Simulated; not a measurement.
# EuCu2Sn2: parallel and opposed starts, part 2 of 2

Does EuCu2Sn2 prefer parallel or opposed moments?

Plane-wave spin-polarised DFT; first run at LDA with U = 6 eV on Eu f; each input names its own settings.

So far. Step 3 (Run 2 (antiferro q=(0,1/2,1/2) +−)): The run ends antiferromagnetic, with moments up to 6.91 μB. Step 4 (Order 3, typed as antiferro q=(1/2,1/2,1/2) +−): The run ends antiferromagnetic, with moments up to 6.91 μB, 0.108 meV an atom above the first run in free energy.

### 5. Run 4 (antiferro q=(1/2,1/2,0) +−)

Level of this step: LDA with U = 6 eV on Eu f; plane-wave spin-polarised DFT, collinear, default PAW files, self-consistent single point.

The density is converged from the given moments; the state reached depends on that start.

The cell is doubled to 10 atoms to hold this order.

This run holds the same structure in another cell (c 6.435 → 4.757 Å, α 50.9 → 108.7°, β 44.9 → 107.4°).

input.yaml reads:

```yaml
crystal:
  lattice:
    - [11.1735131896, -4.29032242, 0.0]
    - [11.1735131896, 0.0, 0.0]
    - [-1.5245850543, 0.0, 4.5056535195]
  atoms:
    - { symbol: Eu, position: [0.0, 0.0, 0.0], spin: 7.0 }
    - { symbol: Eu, position: [0.5, 0.0, 0.0], spin: -7.0 }
    - { symbol: Cu, position: [0.0, 0.25785662, 0.85591815] }
    - { symbol: Cu, position: [0.5, 0.25785662, 0.85591815] }
    - { symbol: Cu, position: [0.0, 0.74214338, 0.14408185] }
    - { symbol: Cu, position: [0.5, 0.74214338, 0.14408185] }
    - { symbol: Sn, position: [0.0, 0.64098074, 0.57185733] }
    - { symbol: Sn, position: [0.5, 0.64098074, 0.57185733] }
    - { symbol: Sn, position: [0.0, 0.35901926, 0.42814267] }
    - { symbol: Sn, position: [0.5, 0.35901926, 0.42814267] }
magnetization:
  spin_polarized: true
kpoints:
  mp_grid: { grid: [5, 10, 10] }
hamiltonian:
  xc: lda
  hubbard:
    sites: [{ species: Eu, l: f, u_eff: 6.0 }]
    projectors: ortho-atomic
scf:
  occupations: { method: fermi_dirac, width: 0.1 }
  lower_state_search: "off"
checkpoint:
  write: ground.run
  compress: false
  write_wavefunctions: false
  write_every: 100000
```

Started as:

```
dft run input.yaml --threads 4 --pin off --max-ram 8192MiB --backend cpu --events-out ev --progress --plain --runs-dir out
```

Numbers of over 12 decimals in the logs are rounded to 6 here.

Log:

```text
[...]
Crystal: 10 atoms, lattice volume = 215.992 Å³
Basis set: ecut = 420 eV, 4215 PW (Γ), FFT grids on a1−a2, a2+a3, a3
Bands: 108, of which v1, the nominal top of the filled ones, is band 83 counted from 1 (82 counted from 0)
Symmetry: 4 space group operations
[...]
k-points: 156 of 500
[...]
Starting moments: Σ|m| = 14 μB on 2 of 10 sites
[...]
Free energy (F): -66875.555281 eV
[...]
Internal energy: -66875.410506 eV  (E = F + TS)
E sigma→0 (E₀):  -66875.482893 eV
Entropy (-TS):   -0.144775 eV (-14.477 meV/atom)
Fermi energy:    12.208900 eV
[...]
Occupation matrices written to <dir>
[key lines of the parts left out:]
SCF converged after 15 iterations
Magnetization: 0.0000 μB (83.0000 up, 83.0000 down)
```

Run time: 87 s. Hardware: 4 threads of Arm Neoverse V2, shared host; peak memory 4.9 GiB.

The run ends antiferromagnetic, with moments up to 6.91 μB.

### 6. Run 5 (antiferro q=(0,1/2,0) +−)

This order needs a doubled cell of 10 atoms.

This run holds the same structure in another cell (a 11.969 → 5.984 Å, b 11.174 → 11.969 Å, α 108.7 → 107.4°, γ 21.0 → 42.0°).

input.yaml, the sections that differ from step 5:

```yaml
crystal:
  lattice:
    - [5.5867565948, -2.14516121, 0.0]
    - [11.1735131896, 4.29032242, 0.0]
    - [-1.5245850543, 0.0, 4.5056535195]
  atoms:
    - { symbol: Eu, position: [0.0, 0.0, 0.0], spin: 7.0 }
    - { symbol: Eu, position: [0.0, 0.5, 0.0], spin: -7.0 }
    - { symbol: Cu, position: [0.25785662, 0.12892831, 0.85591815] }
    - { symbol: Cu, position: [0.25785662, 0.62892831, 0.85591815] }
    - { symbol: Cu, position: [0.74214338, 0.37107169, 0.14408185] }
    - { symbol: Cu, position: [0.74214338, 0.87107169, 0.14408185] }
    - { symbol: Sn, position: [0.64098074, 0.32049037, 0.57185733] }
    - { symbol: Sn, position: [0.64098074, 0.82049037, 0.57185733] }
    - { symbol: Sn, position: [0.35901926, 0.17950963, 0.42814267] }
    - { symbol: Sn, position: [0.35901926, 0.67950963, 0.42814267] }
kpoints:
  mp_grid: { grid: [10, 5, 10] }
# magnetization, hamiltonian, scf, checkpoint: as in step 5
```

Log:

```text
[...]
Crystal: 10 atoms, lattice volume = 215.992 Å³
Basis set: ecut = 420 eV, 4203 PW (Γ)
Bands: 108, of which v1, the nominal top of the filled ones, is band 83 counted from 1 (82 counted from 0)
Symmetry: 2 space group operations
[...]
k-points: 252 of 500
[...]
Starting moments: Σ|m| = 14 μB on 2 of 10 sites
[...]
Free energy (F): -66875.555088 eV
[...]
Internal energy: -66875.410884 eV  (E = F + TS)
E sigma→0 (E₀):  -66875.482986 eV
Entropy (-TS):   -0.144204 eV (-14.420 meV/atom)
Fermi energy:    12.210117 eV
[...]
Occupation matrices written to <dir>
[key lines of the parts left out:]
SCF converged after 21 iterations
Magnetization: -0.0000 μB (83.0000 up, 83.0000 down)
```

Run time: 6.1 min. Hardware: 4 threads; peak memory 7.4 GiB; 24 min of CPU time.

The run ends antiferromagnetic, with moments up to 6.91 μB, 0.0611 meV an atom above the first run in free energy.

### 7. The states side by side

Lowest of the starts tried; no proof of the ground state. Ranking, by row:

| typed order | final state | order kept | energy over the lowest (meV an atom) | energy (meV a magnetic atom) | largest moment (μB) | net moment (μB a cell) | atoms |
| --- | --- | --- | --- | --- | --- | --- | --- |
| antiferro q=(0,1/2,1/2) +- | antiferromagnetic | yes | 0 | 0 | 6.912 | 0 | 10 |
| ferro + | ferromagnetic | yes | 0.021 | 0.103 | 6.913 | 7.091 | 5 |
| antiferro q=(1/2,1/2,0) +- | antiferromagnetic | yes | 0.063 | 0.313 | 6.912 | 0 | 10 |
| antiferro q=(0,1/2,0) +- | antiferromagnetic | yes | 0.082 | 0.409 | 6.913 | 0 | 10 |
| antiferro q=(1/2,1/2,1/2) +- | antiferromagnetic | yes | 0.129 | 0.643 | 6.912 | 0 | 10 |

### 8. Outcome

| Quantity | Value |
| --- | --- |
| lowest state found | antiferromagnetic (typed antiferro q=(0,1/2,1/2) +−) |
| largest site moment in that state | 6.91 μB |
| net moment a cell in that state | 0 μB |
| next state | ferromagnetic, 0.103 meV a magnetic atom higher |

**Reading.** Of the runs that finished, the antiferromagnetic state from the start «antiferro q=(0,1/2,1/2) +−» lies lowest, with moments up to 6.91 μB, 0.10 meV a magnetic atom below the next, a ferromagnetic state. The two lowest states lie so close that the mesh, the functional or spin–orbit coupling could swap them. The moments on Eu change by no more than 1 % between the orders, so they keep their size. The smearing matters: by the energies extrapolated to zero width, «ferro +» would come first. These are free energies at a smearing of 0.1 eV.

What this leaves open: Only free energies at a smearing of 0.1 eV are compared; with states at the Fermi level the differences shift at zero width. Only the starts of this study were tried, which is no proof of the ground state: further patterns and wavevectors are not in the ranking. The cell is a computed entry of a database, at its computed volume; whether it is the phase that this substance takes at low temperature was not checked, so the results belong to this structure alone. The program's own search for lower states was off in the run that this rests on. The 4f shell is half filled, so it carries no orbital moment to first order.

[Logs and program files are shortened in this print: banners, set-up blocks, solver, clock and traceback lines can be left out without a mark of their own.]

[Logs are printed without paths, hosts, clocks, repeated set-up lines and the standing remarks that a program may print on its own settings, such as how far it seeks lower states.]

[Hosts, paths, dates, database ids (printed as entryN), source tags and the programs' standing remarks are cut or masked in the printed files.]

[Where a cell is said to come from a database of computed structures, the database is the Materials Project.]
